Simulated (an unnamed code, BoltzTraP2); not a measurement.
# Carriers in MnBr2

Aim: where do the bands of MnBr2 have their extrema, how heavy are electrons and holes, and what Seebeck coefficient follows?

Calculated with the unnamed code; DFT PBEsol, scalar-relativistic, plane waves, PAW.

The database entry behind the starting cell has ideal inner coordinates that were not refined, so it need not match the best structure at ambient conditions.

### Step 1. The structure

The structure is trigonal, space group P-3m1 (No. 164). Conventional cell: a = 3.820 Å, b = 3.820 Å, c = 6.190 Å, α = 90.00°, β = 90.00°, γ = 120.00°. Nearest to Mn lie 6 Br at 2.69 Å. Br has 3 Mn at 2.69 Å nearest. Farther neighbours and most contacts between anions are not listed.

### Step 2. A first look on a coarse mesh

A cheap first run: it tells metal from semiconductor and sets the mesh and the occupations of what follows.

input.yaml reads:

```yaml
crystal:
  lattice:
    - [3.82, 0.0, 0.0]
    - [-1.91, 3.308217, 0.0]
    - [0.0, 0.0, 6.19]
  atoms:
    - { symbol: Mn, position: [0.0, 0.0, 0.0], spin: 4.0 }
    - { symbol: Br, position: [0.333333, 0.666667, 0.25] }
    - { symbol: Br, position: [0.666667, 0.333333, 0.75] }
kpoints:
  mp_grid: { grid: [6, 6, 4] }
hamiltonian:
  xc: pbesol
scf:
  occupations: { method: gaussian, width: 0.05 }
output:
  forces: true
  stress: true
  eigenvalues: true
  populations: true
magnetization:
  spin_polarized: true
```

Run with:

```bash
> dft run input.yaml --threads 2 --pin off --max-ram 5120MiB --backend cpu --events-out ev --progress --plain --runs-dir out
```

Numbers of over 12 decimals in the logs are rounded to 6 here.

What it wrote:

```text
Warning: the atoms were moved onto the symmetric positions of the space group found under crystal.symmetry.tolerance 1.0e-5 (fractional; no operation is sought that the atoms, as they stand in a round, miss by more than twice it, and no atom is moved by as much as it), and the run uses the moved positions. Before a round's move an operation carried an atom to 3.82e-6 Å from where it should land, the largest such dist [...]
Engine: dft, x86_64-unknown-linux-gnu
Pseudopotentials: kind: paw
Pseudopotential: Mn, paw, valence charge 15, recommended cutoff 420 eV (normal), Mn.paw
Pseudopotential: Br, paw, valence charge 7, recommended cutoff 420 eV (normal), Br.paw
Functional definition: PBEsol
  exchange = pbesol_x
  correlation = pbesol_c
Crystal: 3 atoms, lattice volume = 78.225 Å³
Basis set: ecut = 420 eV, 1521 PW (Γ), exchange–correlation on 54×54×90 points (8 copies of the dense FFT grid, shifted against one another)
Bands: 21, of which v1, the nominal top of the filled ones, is band 15 counted from 1 (14 counted from 0)
Symmetry: 12 space group operations
Space group: P-3m1 (ITA 164), of the structure as read, at distance tolerance 4.3e-5 Å
Magnetic group: BNS 164.85 (UNI 1315), of the structure as read, at distance tolerance 4.3e-5 Å
k-points: 24 of 144
Non-local potential: Mn, projectors of the file, l = 0: 3, l = 1: 2, l = 2: 3, l = 3: 1
Non-local potential: Br, projectors of the file, l = 0: 2, l = 1: 2, l = 2: 2
PAW form: soft (Blöchl's): semilocal exchange-correlation on the pseudo side does not see the compensation charge
PAW frozen core: Mn, regenerated for the run's functional, and the local potential with it (the file was generated under x = pbe(κ = 0.804, μ = 0.219515), c = pbe(β = 0.066725))
PAW frozen core: Br, regenerated for the run's functional, and the local potential with it (the file was generated under x = pbe(κ = 0.804, μ = 0.219515), c = pbe(β = 0.066725))
PAW one-centre angular grid: Mn, 590 points (default); XC on 64 Gauss nodes
PAW one-centre angular grid: Br, 110 points (default); XC on 64 Gauss nodes
Initial density: superposition of atomic densities (chi_scale 0.1, normalization cell, long waves kept (reshape's long-wave potential 0.18 eV rms))
Starting moments: Σ|m| = 4 μB on 1 of 3 sites
Initial wavefunctions: pseudopotential atomic-orbital guess
Functional: x = pbesol(κ = 0.804, μ = 0.123457), c = pbesol(β = 0.046)
SCF iter   1: F=—  HF=-9345.728816 eV  |F-HF|=—  |Δ(HF+E_count)|=         —  Δρ=8.51e-2 (↑8.51e-2 ↓7.67e-2)  dr2=3.10e1  dr2_m=7.10e-2  M=3.978 μB ∫|m|=3.979 μB  β_m=0.30  ethr=3.10e-3  ⟨swp⟩=6.0  Hψ=4897  notcnv=0
Mixer restart at iter 1: flushing history
preconditioner: auto → Kerker (q_TF=auto, 2.312 Å⁻¹)  [metal: Δε(μ)=0.029 eV  Ē_g=8.951 eV  σ=0.050 eV  W_gap=0.32  n_scr=22 (ndim 8)  ℏωp=19.2 eV  f_vac=0.023  D(μ)=6.75/eV (n_scr^D=96)]
spin=Collinear: Kerker preconditioning applied to the charge; magnetization (m = ρ↑ − ρ↓) channel mixes plain (no charge-response kernel on spin).
SCF iter   2: F=—  HF=-9344.757234 eV  |F-HF|=—  |Δ(HF+E_count)|=   9.72e-1  Δρ=4.48e-2 (↑4.48e-2 ↓2.20e-2)  dr2=4.53e0  dr2_m=5.78e-1  M=5.000 μB ∫|m|=5.002 μB  β_m=0.35  ethr=3.10e-3  ⟨swp⟩=3.1  Hψ=2597  notcnv=0  defer=61
preconditioner: auto → Resta (q_TF=auto, 2.312 Å⁻¹)  ε∞=5.2  [insulator: Δε(μ)=0.293 eV  Ē_g=9.433 eV  σ=0.050 eV  W_gap=1.00  n_scr=22 (ndim 8)  ℏωp=19.2 eV  f_vac=0.015  D(μ)=0.00/eV (n_scr^D=0)  ε∞_Penn≈5.2]
spin=Collinear: Resta preconditioning applied to the charge; magnetization (m = ρ↑ − ρ↓) channel mixes plain (no charge-response kernel on spin).
SCF iter   3: F=—  HF=-9344.063804 eV  |F-HF|=—  |Δ(HF+E_count)|=   6.93e-1  Δρ=2.17e-2 (↑2.17e-2 ↓1.62e-2)  dr2=1.14e0  dr2_m=1.97e-1  M=5.000 μB ∫|m|=5.001 μB  β_m=0.53  ethr=3.10e-3  ⟨swp⟩=2.5  Hψ=1740  notcnv=0  defer=90
SCF iter   4: F=—  HF=-9343.705813 eV  |F-HF|=—  |Δ(HF+E_count)|=   3.58e-1  Δρ=8.24e-3 (↑3.20e-3 ↓8.24e-3)  dr2=6.73e-2  dr2_m=1.00e-2  M=5.000 μB ∫|m|=5.001 μB  β_m=0.72  ethr=3.10e-3  ⟨swp⟩=2.9  Hψ=1762  notcnv=0  defer=90
SCF iter   5: F=—  HF=-9343.749256 eV  |F-HF|=—  |Δ(HF+E_count)|=         —  Δρ=4.16e-3 (↑1.28e-3 ↓4.16e-3)  dr2=2.33e-2  dr2_m=1.83e-3  M=5.000 μB ∫|m|=5.001 μB  β_m=0.72  ethr=2.32e-4  ⟨swp⟩=2.6  Hψ=1809  notcnv=0  defer=89
Mixer restart at iter 5: flushing history
SCF iter   6: F=—  HF=-9343.752090 eV  |F-HF|=—  |Δ(HF+E_count)|=   2.83e-3  Δρ=3.11e-3 (↑3.11e-3 ↓7.26e-4)  dr2=3.51e-3  dr2_m=2.09e-3  M=5.000 μB ∫|m|=5.001 μB  β_m=0.69  ethr=8.04e-5  ⟨swp⟩=2.2  Hψ=1888  notcnv=0  defer=89
SCF iter   7: F=—  HF=-9343.749777 eV  |F-HF|=—  |Δ(HF+E_count)|=   2.31e-3  Δρ=7.78e-4 (↑2.71e-4 ↓7.78e-4)  dr2=8.99e-4  dr2_m=8.10e-5  M=5.000 μB ∫|m|=5.001 μB  β_m=0.72  ethr=1.21e-5  ⟨swp⟩=2.0  Hψ=2095  notcnv=0  defer=89
SCF iter   8: F=—  HF=-9343.749981 eV  |F-HF|=—  |Δ(HF+E_count)|=   2.04e-4  Δρ=1.61e-4 (↑1.61e-4 ↓1.59e-4)  dr2=9.61e-5  dr2_m=7.37e-6  M=5.000 μB ∫|m|=5.001 μB  β_m=0.86  ethr=3.10e-6  ⟨swp⟩=2.2  Hψ=1466  notcnv=0  defer=89
SCF iter   9: F=—  HF=-9343.750101 eV  |F-HF|=—  |Δ(HF+E_count)|=   1.20e-4  Δρ=8.94e-5 (↑4.76e-5 ↓8.94e-5)  dr2=1.99e-5  dr2_m=6.54e-7  M=5.000 μB ∫|m|=5.001 μB  β_m=0.93  ethr=3.32e-7  ⟨swp⟩=2.0  Hψ=1411  notcnv=0  defer=89
SCF iter  10: F=—  HF=-9343.750122 eV  |F-HF|=—  |Δ(HF+E_count)|=   2.10e-5  Δρ=1.55e-5 (↑1.22e-5 ↓1.55e-5)  dr2=6.85e-7  dr2_m=6.66e-9  M=5.000 μB ∫|m|=5.001 μB  β_m=0.97  ethr=6.85e-8  ⟨swp⟩=2.0  Hψ=1461  notcnv=0  defer=89
SCF iter  11: F=—  HF=-9343.750123 eV  |F-HF|=—  |Δ(HF+E_count)|=   7.87e-7  Δρ=2.98e-6 (↑1.71e-6 ↓2.98e-6)  dr2=2.79e-8  dr2_m=7.71e-10  M=5.000 μB ∫|m|=5.001 μB  β_m=0.98  ethr=2.36e-9  ⟨swp⟩=2.5  Hψ=1643  notcnv=0  defer=89
SCF iter  12: F=-9343.750123 eV  HF=-9343.750123 eV  |F-HF|=6.68e-10  |Δ(HF+E_count)|=   4.77e-8  Δρ=6.52e-7 (↑5.20e-7 ↓6.52e-7)  dr2=1.42e-9  dr2_m=1.19e-10  M=5.000 μB ∫|m|=5.001 μB  ethr=9.63e-11  ⟨swp⟩=6.5  Hψ=4889  notcnv=0
SCF 1 converged in 12 iterations: F = -9343.750123 eV  dr2 = 1.42e-9
  greatest PAW one-centre occupation: 1.004 electrons in one spin orbital (limit 2), on the Mn atom at site 0 (counted from 0), in its partial waves of l = 1
SCF converged after 12 iterations
Magnetization: 5.0000 μB (17.0000 up, 12.0000 down)
Absolute magnetization: 5.0001 μB (∫|ρ↑−ρ↓|, with the PAW one-centre terms)
Spin contamination: 0.0077 ħ² per cell (⟨S²⟩ above its minimum at these occupations)
Per-site moments (μB) at R_I (Å): [(4.415313, 1.111371), (0.110072, 1.111371), (0.110072, 1.111371)]
Free energy (F): -9343.750123 eV
Harris-Foulkes:  -9343.750123 eV  (|F-HF|=6.68e-10)
Internal energy: -9343.750123 eV  (E = F + TS)
E sigma→0 (E₀):  -9343.750123 eV
Fermi energy:    5.850020 eV
--- Per-component energies (eV) ---
  E_band       = -395.485348
  E_kinetic    = 564.319193
  E_local      = -3576.193615  (includes V_loc(G=0)·N_el)
  E_nonlocal   = 396.648412
  E_hartree    = 1450.073951
  E_xc         = -631.693615
  E_vxc        = -347.197310  (∫ρ·V_xc dr)
  E_paw        = -5684.250164  (= ΣΔE_a)
  E_vpaw       = -333.211127  (= ΣTr[D̂ρ^β])
  E_aug_tail   = -0.000010  (compensation charges beyond the density's cutoff)
  E_ewald      = -1863.008464
  E_core_change = 0.354191  (= ΣΔE_core)
  E_smearing   = -0.000000  (= −TS)
  E_closure    = 0.000000  (closes the sum)
  Σ components = -9343.750123   (vs F -9343.750123, Δ=0.00e0)
--- Forces (eV/Å), atoms counted from 1 ---
  atom   1  Mn     0.00000000     0.00000000     0.00000000
  atom   2  Br     0.00000000     0.00000000    -0.39935408
  atom   3  Br    -0.00000000    -0.00000000     0.39935408
  max |Σ_I F_I| component: 5.55e-17 eV/Å
--- Stress (GPa, compression-positive) ---
       -1.341968       0.000000      -0.000000
        0.000000      -1.341968       0.000000
       -0.000000       0.000000      -1.528295
  P = ⅓ Tr σ = -1.4041 GPa (-14.041 kbar)
--- Band table (eV; the first three rows and the last of 48) ---
  k-point 0 ↑: bands = [... 11 lower, 3.1154, 3.7024, 3.7024, 3.8348, 5.0405, 5.0405, 7.8152, 9.6496, ... 2 higher]
  k-point 1 ↑: bands = [... 11 lower, 2.9120, 3.3633, 3.6355, 3.6355, 5.1106, 5.1106, 8.5254, 9.7117, ... 2 higher]
  k-point 2 ↑: bands = [... 11 lower, 2.8517, 3.2485, 3.5732, 3.5732, 5.1760, 5.1760, 9.3435, 9.6505, ... 2 higher]
  k-point 23 ↓: bands = [... 11 lower, 2.9827, 7.1907, 7.2811, 7.2811, 8.0656, 8.0656, 11.4858, 11.7435, ... 2 higher]
--- Löwdin populations: 3 sites ---
  site symbol       q [e]    m [muB]
     0     Mn     13.9732     4.6318
     1     Br      7.4294     0.1678
     2     Br      7.4294     0.1678
  spilling = 0.005793 (of n_electrons = 29.000000)
```

It took 1.3 s on 2 threads of AMD EPYC 9R45, shared host; peak memory 0.45 GiB.

Reading the cycles: dr2 is the Hartree energy of the density residual (eV), the measure of convergence; HF is the Harris–Foulkes estimate of the energy, which meets the free energy F at convergence.

This step gave:

- free energy: -9343.7501 eV
- magnetization: 5.000 μB
- absolute magnetization: 5.000 μB
- site moments: 4.415, 0.1101, 0.1101 μB
- pressure: -1.404 GPa
- energy per atom: -3114.5834 eV
- volume per atom: 26.08 Å³
- gap by spin: 2.639, 2.546 eV
- VBM k: 0, 0, -0.5
- CBM k: 0, -0.5, 0
- gap on the ground-state mesh: 1.349 eV
- direct gap on the ground-state mesh: 1.432 eV

Site moment by atom:

```
atom  site moment (μB)
 Mn1              4.42
 Br2              0.11
 Br3              0.11
```

Force by atom:

```
atom  x (eV/Å)  y (eV/Å)  z (eV/Å)   size
 Mn1     0.000     0.000     0.000  0.000
 Br2     0.000     0.000    -0.399  0.399
 Br3     0.000     0.000     0.399  0.399
```

The cell starts stretched (-1.4 GPa), and the mesh shows a gap of 1.35 eV.

(Part 1 of 4 ends here.)

[Launcher and loader lines and one remark on files are left out of these logs.]

[Logs are printed without paths, hosts, clocks, repeated set-up lines and the standing remarks that a program may print on its own settings, such as how far it seeks lower states.]

[Hosts, paths, dates, database ids (printed as entryN), source tags and the programs' standing remarks are cut or masked in the printed files.]
